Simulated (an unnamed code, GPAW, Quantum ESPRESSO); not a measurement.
# The (100) face of bcc Li (6-atom slab): surface electronic structure, part 5 of 7

Aim: the bands that angle-resolved photoemission would see on the (100) face of bcc Li (6-atom slab), and the vacuum level.

unnamed code, Quantum ESPRESSO 7.5 and GPAW 26.7.0; DFT, PBEsol, plane-wave PAW, default files, scalar-relativistic (the session's first sound run).

So far, work function, upper face (eV): step 3 (relaxing the atoms, PBEsol) 3.06; step 4 (layer-resolved bands, DOS and potential, PBEsol) 3.01; step 6 (Quantum ESPRESSO: planar potential) 3.01.

## (8) Quantum ESPRESSO: bands

Level of this step: DFT, PBEsol, plane waves, ultrasoft GBRV pseudopotentials, scalar-relativistic (Quantum ESPRESSO).

The bands are solved at chosen points on the fixed potential, and their plane-wave coefficients give each state's share by layer.

File bands.in:

```
&control
  calculation = 'bands'
  prefix = 'pes'
  outdir = './tmp'
  pseudo_dir = './pp'
  verbosity = 'high'
/
&system
  ibrav = 0
  nat = 6
  ntyp = 1
  ecutwfc = 40.0
  ecutrho = 200.0
  occupations = 'smearing'
  nbnd = 19
  smearing = 'fd'
  degauss = 0.00367
/
&electrons
  conv_thr = 6e-09
  mixing_beta = 0.3
  electron_maxstep = 120
  mixing_mode = 'local-TF'
  diago_full_acc = .true.
/
ATOMIC_SPECIES
Li 6.9400 li_pbesol_v1.4.uspp.F.UPF
CELL_PARAMETERS angstrom
 3.509300000 0.000000000 0.000000000
 0.000000000 3.509300000 0.000000000
 0.000000000 0.000000000 22.773250000
ATOMIC_POSITIONS crystal
Li 1.000000000 1.000000000 0.691903238
Li 0.500000000 0.500000000 0.613363093
Li 1.000000000 1.000000000 0.538524365
Li 0.500000000 0.500000000 0.461475635
Li 1.000000000 1.000000000 0.386636907
Li 0.500000000 0.500000000 0.308096763
K_POINTS crystal
48
 0.50000000 0.50000000 0.00000000 1
 0.47500000 0.47500000 0.00000000 1
 0.45000000 0.45000000 0.00000000 1
 0.42500000 0.42500000 0.00000000 1
 0.40000000 0.40000000 0.00000000 1
 0.37500000 0.37500000 0.00000000 1
 ! [... 40 more points ...]
 0.50000000 0.42857143 0.00000000 1
 0.50000000 0.46428571 0.00000000 1
```

On the command line:

```sh
OMP_NUM_THREADS=1 mpirun -n 8 pw.x -nk 8 -in bands.in > bands.out
```

Output:

```text
[banner, memory and clock lines left out]
Program PWSCF v.7.5 starts

          URL

     Atomic positions and unit cell read from directory:
     ./tmp/pes.save/

     Message from routine setup:
     using ibrav=0 with symmetry is DISCOURAGED, use correct ibrav instead

     G-vector sticks info

     bravais-lattice index     =            0
     lattice parameter (alat)  =       6.6316  a.u.
     unit-cell volume          =    1892.6164 (a.u.)^3
     number of atoms/cell      =            6
     number of atomic types    =            1
     number of electrons       =        18.00
     number of Kohn-Sham states=           19
     kinetic-energy cutoff     =      40.0000  Ry
     charge density cutoff     =     200.0000  Ry
     Exchange-correlation= SLA  PW   PSX  PSC
                           (   1   4  10   8   0   0   0)

     celldm(1)=   6.631616  celldm(2)=   0.000000  celldm(3)=   0.000000
     celldm(4)=   0.000000  celldm(5)=   0.000000  celldm(6)=   0.000000

     crystal axes: (cart. coord. in units of alat)
               a(1) = (   1.000000   0.000000   0.000000 )
               a(2) = (   0.000000   1.000000   0.000000 )
               a(3) = (   0.000000   0.000000   6.489400 )

     reciprocal axes: (cart. coord. in units 2 pi/alat)
               b(1) = (  1.000000  0.000000  0.000000 )
               b(2) = (  0.000000  1.000000  0.000000 )
               b(3) = (  0.000000  0.000000  0.154097 )

     PseudoPot. # 1 for Li read from file:
     ./pp/li_pbesol_v1.4.uspp.F.UPF
     Pseudo is Ultrasoft, Zval =  3.0
     Generated by new atomic code, or converted to UPF format
     Using radial grid of  751 points,  5 beta functions with:
                l(1) =   0
                l(2) =   0
                l(3) =   0
                l(4) =   1
                l(5) =   1
     Q(r) pseudized with 10 coefficients,  rinner =    1.150   1.150   1.150

     atomic species   valence    mass     pseudopotential
     Li                3.00     6.94000     Li( 1.00)

     16 Sym. Ops., with inversion, found ( 8 have fractional translation)

                                    s                        frac. trans.

      isym =  1     identity

 cryst.   s( 1) = (     1          0          0      )
                  (     0          1          0      )
                  (     0          0          1      )

 cart.    s( 1) = (  1.0000000  0.0000000  0.0000000 )
                  (  0.0000000  1.0000000  0.0000000 )
                  (  0.0000000  0.0000000  1.0000000 )

      isym =  2     180 deg rotation - cart. axis [0,0,1]

 cryst.   s( 2) = (    -1          0          0      )
                  (     0         -1          0      )
                  (     0          0          1      )

 cart.    s( 2) = ( -1.0000000  0.0000000  0.0000000 )
                  (  0.0000000 -1.0000000  0.0000000 )
                  (  0.0000000  0.0000000  1.0000000 )

      isym =  3     180 deg rotation - cart. axis [0,1,0]

 cryst.   s( 3) = (    -1          0          0      )    f =(  0.5000000 )
                  (     0          1          0      )       (  0.5000000 )
                  (     0          0         -1      )       ( -0.0000000 )

 cart.    s( 3) = ( -1.0000000  0.0000000  0.0000000 )    f =(  0.5000000 )
                  (  0.0000000  1.0000000  0.0000000 )       (  0.5000000 )
                  (  0.0000000  0.0000000 -1.0000000 )       ( -0.0000000 )

      isym =  4     180 deg rotation - cart. axis [1,0,0]

 cryst.   s( 4) = (     1          0          0      )    f =(  0.5000000 )
                  (     0         -1          0      )       (  0.5000000 )
                  (     0          0         -1      )       ( -0.0000000 )

 cart.    s( 4) = (  1.0000000  0.0000000  0.0000000 )    f =(  0.5000000 )
                  (  0.0000000 -1.0000000  0.0000000 )       (  0.5000000 )
                  (  0.0000000  0.0000000 -1.0000000 )       ( -0.0000000 )

      isym =  5     180 deg rotation - cart. axis [1,1,0]

 cryst.   s( 5) = (     0          1          0      )    f =(  0.5000000 )
                  (     1          0          0      )       (  0.5000000 )
                  (     0          0         -1      )       ( -0.0000000 )

 cart.    s( 5) = (  0.0000000  1.0000000  0.0000000 )    f =(  0.5000000 )
                  (  1.0000000  0.0000000  0.0000000 )       (  0.5000000 )
                  (  0.0000000  0.0000000 -1.0000000 )       ( -0.0000000 )

      isym =  6     180 deg rotation - cart. axis [1,-1,0]

 cryst.   s( 6) = (     0         -1          0      )    f =(  0.5000000 )
                  (    -1          0          0      )       (  0.5000000 )
                  (     0          0         -1      )       ( -0.0000000 )

 cart.    s( 6) = (  0.0000000 -1.0000000  0.0000000 )    f =(  0.5000000 )
                  ( -1.0000000  0.0000000  0.0000000 )       (  0.5000000 )
                  (  0.0000000  0.0000000 -1.0000000 )       ( -0.0000000 )

      isym =  7      90 deg rotation - cart. axis [0,0,-1]

 cryst.   s( 7) = (     0         -1          0      )
                  (     1          0          0      )
                  (     0          0          1      )

 cart.    s( 7) = (  0.0000000  1.0000000  0.0000000 )
                  ( -1.0000000  0.0000000  0.0000000 )
                  (  0.0000000  0.0000000  1.0000000 )

      isym =  8      90 deg rotation - cart. axis [0,0,1]

 cryst.   s( 8) = (     0          1          0      )
                  (    -1          0          0      )
                  (     0          0          1      )

 cart.    s( 8) = (  0.0000000 -1.0000000  0.0000000 )
                  (  1.0000000  0.0000000  0.0000000 )
                  (  0.0000000  0.0000000  1.0000000 )

      isym =  9     inversion

 cryst.   s( 9) = (    -1          0          0      )    f =(  0.5000000 )
[...]
cart.    s( 9) = ( -1.0000000  0.0000000  0.0000000 )    f =(  0.5000000 )
[...]
isym = 10     inv. 180 deg rotation - cart. axis [0,0,1]

 cryst.   s(10) = (     1          0          0      )    f =(  0.5000000 )
[...]
cart.    s(10) = (  1.0000000  0.0000000  0.0000000 )    f =(  0.5000000 )
[...]
isym = 11     inv. 180 deg rotation - cart. axis [0,1,0]

 cryst.   s(11) = (     1          0          0      )
[...]
cart.    s(11) = (  1.0000000  0.0000000  0.0000000 )
[...]
isym = 12     inv. 180 deg rotation - cart. axis [1,0,0]

 cryst.   s(12) = (    -1          0          0      )
[...]
cart.    s(12) = ( -1.0000000  0.0000000  0.0000000 )
[...]
k(    1) = (   0.5000000   0.5000000   0.0000000), wk =   0.0416667
        k(    2) = (   0.4750000   0.4750000   0.0000000), wk =   0.0416667
        k(    3) = (   0.4500000   0.4500000   0.0000000), wk =   0.0416667
        k(    4) = (   0.4250000   0.4250000   0.0000000), wk =   0.0416667
        k(    5) = (   0.4000000   0.4000000   0.0000000), wk =   0.0416667
        k(    6) = (   0.3750000   0.3750000   0.0000000), wk =   0.0416667
        k(    7) = (   0.3500000   0.3500000   0.0000000), wk =   0.0416667
        k(    8) = (   0.3250000   0.3250000   0.0000000), wk =   0.0416667
        k(    9) = (   0.3000000   0.3000000   0.0000000), wk =   0.0416667
        k(   10) = (   0.2750000   0.2750000   0.0000000), wk =   0.0416667
        k(   11) = (   0.2500000   0.2500000   0.0000000), wk =   0.0416667
        k(   12) = (   0.2250000   0.2250000   0.0000000), wk =   0.0416667
        k(   13) = (   0.2000000   0.2000000   0.0000000), wk =   0.0416667
        k(   14) = (   0.1750000   0.1750000   0.0000000), wk =   0.0416667
        k(   15) = (   0.1500000   0.1500000   0.0000000), wk =   0.0416667
        k(   16) = (   0.1250000   0.1250000   0.0000000), wk =   0.0416667
[...]
cryst. coord.
[...]
k(   41) = (   0.5000000   0.2142857   0.0000000), wk =   0.0416667
        k(   42) = (   0.5000000   0.2500000   0.0000000), wk =   0.0416667
        k(   43) = (   0.5000000   0.2857143   0.0000000), wk =   0.0416667
        k(   44) = (   0.5000000   0.3214286   0.0000000), wk =   0.0416667
        k(   45) = (   0.5000000   0.3571429   0.0000000), wk =   0.0416667
        k(   46) = (   0.5000000   0.3928571   0.0000000), wk =   0.0416667
        k(   47) = (   0.5000000   0.4285714   0.0000000), wk =   0.0416667
        k(   48) = (   0.5000000   0.4642857   0.0000000), wk =   0.0416667

     Dense  grid:    90281 G-vectors     FFT dimensions: (  30,  30, 200)

     Smooth grid:    64709 G-vectors     FFT dimensions: (  30,  30, 180)

     The potential is recalculated from file :
     ./tmp/pes.save/charge-density

     negative rho (up, down):  5.410E-06 0.000E+00
     Starting wfcs are   30 randomized atomic wfcs

     Band Structure Calculation
     Davidson diagonalization with overlap

     Computing kpt #:     1  of     6 on this pool

     Computing kpt #:     2  of     6 on this pool

     Computing kpt #:     3  of     6 on this pool

     Computing kpt #:     4  of     6 on this pool
     c_bands:  1 eigenvalues not converged

     Computing kpt #:     5  of     6 on this pool

     Computing kpt #:     6  of     6 on this pool

     ethr =  3.33E-11,  avg # of iterations = 71.2

     End of band structure calculation

          k = 0.5000 0.5000 0.0000 (  8116 PWs)   bands (ev):

   -47.9703 -47.9703 -47.2139 -47.2139 -47.2123 -47.2122  -0.7243  -0.7243
    -0.0072  -0.0072   1.1775   1.1775   1.8649   1.8649   1.9888   1.9888
     2.6676   2.6676   2.7066

          k = 0.4750 0.4750 0.0000 (  8102 PWs)   bands (ev):

   -47.9703 -47.9703 -47.2140 -47.2139 -47.2123 -47.2122  -0.8060  -0.7094
    -0.1065   0.0077   1.0210   1.1923   1.8812   1.9334   1.9662   2.0736
     2.4876   2.7214   2.7756

          k = 0.4500 0.4500 0.0000 (  8108 PWs)   bands (ev):

   -47.9703 -47.9703 -47.2142 -47.2137 -47.2124 -47.2122  -1.0188  -0.6646
    -0.3531   0.0524   0.6965   1.2369   1.7286   1.9189   1.9744   2.3364
     2.6476   2.7658   3.0710

          k = 0.4250 0.4250 0.0000 (  8114 PWs)   bands (ev):

   -47.9704 -47.9704 -47.2146 -47.2136 -47.2125 -47.2122  -1.3041  -0.6680
    -0.5900   0.1268   0.3317   1.3111   1.4001   1.9065   1.9277   2.7479
     2.8397   3.0330   3.4139

          k = 0.4000 0.4000 0.0000 (  8118 PWs)   bands (ev):

   -47.9705 -47.9705 -47.2151 -47.2135 -47.2124 -47.2121  -1.6190  -1.0043
    -0.4856  -0.0342   0.2310   1.0543   1.4150   1.7666   1.9342   2.9432
     3.2327   3.3552   3.4097

          k = 0.3750 0.3750 0.0000 (  8098 PWs)   bands (ev):

   -47.9706 -47.9706 -47.2158 -47.2137 -47.2122 -47.2120  -1.9397  -1.3397
    -0.3878  -0.3516   0.3649   0.7154   1.5485   1.5758   1.9336   3.0760
     3.2411   3.2816   3.8203

          k = 0.3500 0.3500 0.0000 (  8076 PWs)   bands (ev):

   -47.9707 -47.9707 -47.2166 -47.2141 -47.2119 -47.2117  -2.2534  -1.6636
    -0.7234  -0.1878   0.3910   0.5283   1.3515   1.7114   1.9175   3.1154
     3.1233   3.2382   4.4220

          k = 0.3250 0.3250 0.0000 (  8056 PWs)   bands (ev):

   -47.9709 -47.9709 -47.2175 -47.2145 -47.2117 -47.2111  -2.5533  -1.9708
    -1.0383   0.0054   0.0845   0.7212   1.1099   1.8722   1.9036   2.9658
     2.9950   3.4296   4.2885

          k = 0.3000 0.3000 0.0000 (  8070 PWs)   bands (ev):

[...]
2.8689   3.6499   3.9977

          k = 0.2750 0.2750 0.0000 (  8057 PWs)   bands (ev):

[...]
2.7966   3.7385   3.8990

          k = 0.2500 0.2500 0.0000 (  8079 PWs)   bands (ev):

[...]
2.7911   3.5114   4.1624

          k = 0.2250 0.2250 0.0000 (  8089 PWs)   bands (ev):

[...]
2.9611   3.3116   3.9567

          k = 0.2000 0.2000 0.0000 (  8097 PWs)   bands (ev):

[...]
3.1346   3.2954   3.7981

          k = 0.1750 0.1750 0.0000 (  8097 PWs)   bands (ev):

[...]
2.9776   3.6559   3.7103

          k = 0.1500 0.1500 0.0000 (  8115 PWs)   bands (ev):

[...]
2.8670   3.7065   4.0409

          k = 0.1250 0.1250 0.0000 (  8123 PWs)   bands (ev):

[...]
3.2757   3.7747   4.4474

[...]
k = 0.5000 0.2143 0.0000 (  8054 PWs)   bands (ev):

[...]
3.7951   3.7951   4.5956

          k = 0.5000 0.2500 0.0000 (  8052 PWs)   bands (ev):

[...]
3.6930   3.6930   4.3148

          k = 0.5000 0.2857 0.0000 (  8072 PWs)   bands (ev):

[...]
3.4208   3.4208   4.1016

          k = 0.5000 0.3214 0.0000 (  8058 PWs)   bands (ev):

[...]
3.0995   3.0995   3.9281

          k = 0.5000 0.3571 0.0000 (  8084 PWs)   bands (ev):

   -47.9705 -47.9705 -47.2141 -47.2141 -47.2125 -47.2125  -1.1519  -1.1519
    -0.5226  -0.5226   0.4102   0.4102   1.9420   1.9420   2.6242   2.6242
     2.8531   2.8531   3.8232

          k = 0.5000 0.3929 0.0000 (  8116 PWs)   bands (ev):

   -47.9704 -47.9704 -47.2140 -47.2140 -47.2124 -47.2124  -0.9930  -0.9930
    -0.3370  -0.3370   0.6627   0.6627   2.0327   2.0327   2.3410   2.3410
     2.6557   2.6557   3.6309

          k = 0.5000 0.4286 0.0000 (  8108 PWs)   bands (ev):

   -47.9703 -47.9703 -47.2140 -47.2140 -47.2123 -47.2123  -0.8555  -0.8555
    -0.1715  -0.1715   0.9044   0.9044   2.0573   2.0573   2.1086   2.1086
     2.5213   2.5213   3.2718

          k = 0.5000 0.4643 0.0000 (  8104 PWs)   bands (ev):

   -47.9703 -47.9703 -47.2139 -47.2139 -47.2123 -47.2123  -0.7593  -0.7593
    -0.0519  -0.0519   1.0978   1.0978   1.9232   1.9232   2.0297   2.0297
     2.5358   2.5358   2.9407

     XML data file, pseudopotentials, collected wavefunctions

```

A(k,E), total over k along the path and E. Zero: Fermi level.

Ten even steps from '0' (0.00 eV⁻¹) to '9' (3.73 eV⁻¹), each cell a mean:
```
468844752244444474212125884114
854256453100000125787874100178
132756501344344441000000001831
867373241001110014100000038258
465724103421012444721012763863
775230330024442102697897378787
014313014210001243167579988300
001431410244444201427899941000
000144133100000133145752000000
000014421444334412441000000000
000001444111111144410000000000
000000134444444443100000000000
000000001444444410000000000000
000000000001110000000000000000
000000000000000000000000000000
000000000000000000000000000000
000000000000000000000000000000
000000000000000000000000000000
000000000000000000000000000000
000000000000000000000000000000
000000000000000000000000000000
000000000000000000000000000000
```
Columns: k along the path (Å⁻¹) from 0 to 3.06; rows upwards: E (eV) from -7.7 to 2.86.

Peaks of A(k,E) at the labelled points: for each region the eleven nearest the zero at most, each over 6 % of that point's highest, and the highest may be left out; weight and spread sum the levels within three half widths or 0.3 eV, so near peaks share levels. Peaks of the spectral function, the first 40 of 42 rows:

```tsv
point	weight on	E (eV)	A (1/eV)	weight near the peak	rms spread of levels (eV)
M	total	0.42	8.077	2	0
M	total	1.14	8.078	2	0
M	total	2.32	8.222	2	0
M	top	0.42	1.87	0.457	0
M	top	1.14	3.456	0.863	0
M	top	2.32	2.776	0.678	0
M	middle	0.42	4.336	1.085	0
M	middle	1.14	1.166	0.275	0
M	middle	2.32	2.669	0.644	0
Γ	total	-3.36	4.023	1	0
Γ	total	-2.78	4.054	1	0
Γ	total	-1.88	4.05	1	0
Γ	total	-0.74	4.026	1	0
Γ	total	0.36	4.008	1	0
Γ	total	1.54	4.04	1	0
Γ	total	2.62	4.005	1	0
Γ	top	-3.36	0.928	0.226	0
Γ	top	-2.78	1.715	0.428	0
Γ	top	-1.88	1.397	0.345	0
Γ	top	-0.74	1.506	0.374	0
Γ	top	0.36	1.667	0.417	0
Γ	top	1.54	1.509	0.375	0
Γ	top	2.62	0.816	0.202	0
Γ	middle	-3.36	2.167	0.548	0
Γ	middle	-2.78	0.622	0.144	0
Γ	middle	-1.88	1.252	0.31	0
Γ	middle	-0.74	1.001	0.249	0
Γ	middle	0.36	0.619	0.153	0
Γ	middle	1.54	0.849	0.211	0
Γ	middle	2.62	0.343	0.084	0
X	total	-1.02	8.184	2	0
X	total	-0.5	8.236	2	0
X	total	0.18	8.091	2	0
X	total	2.3	7.89	2	0
X	top	-1.02	1.907	0.457	0
X	top	-0.5	3.225	0.792	0
X	top	0.18	2.908	0.719	0
X	top	2.3	3.542	0.899	0
X	middle	-1.02	4.37	1.086	0
X	middle	-0.5	1.786	0.417	0
```

Levels are drawn here with a half width of 0.08 eV, so heights of A(k,E) don't compare between steps with other widths.

[end of part 5 of 7]

[Logs are printed without paths, hosts, clocks, repeated set-up lines and the standing remarks that a program may print on its own settings, such as how far it seeks lower states.]

[Hosts, paths, dates, database ids (printed as entryN), source tags and the programs' standing remarks are cut or masked in the printed files.]

[Maps of the electrostatic potential energy from the unnamed code leave out the sawtooth potential of an applied field or a dipole correction, so their vacuum need not be flat; work functions include it.]
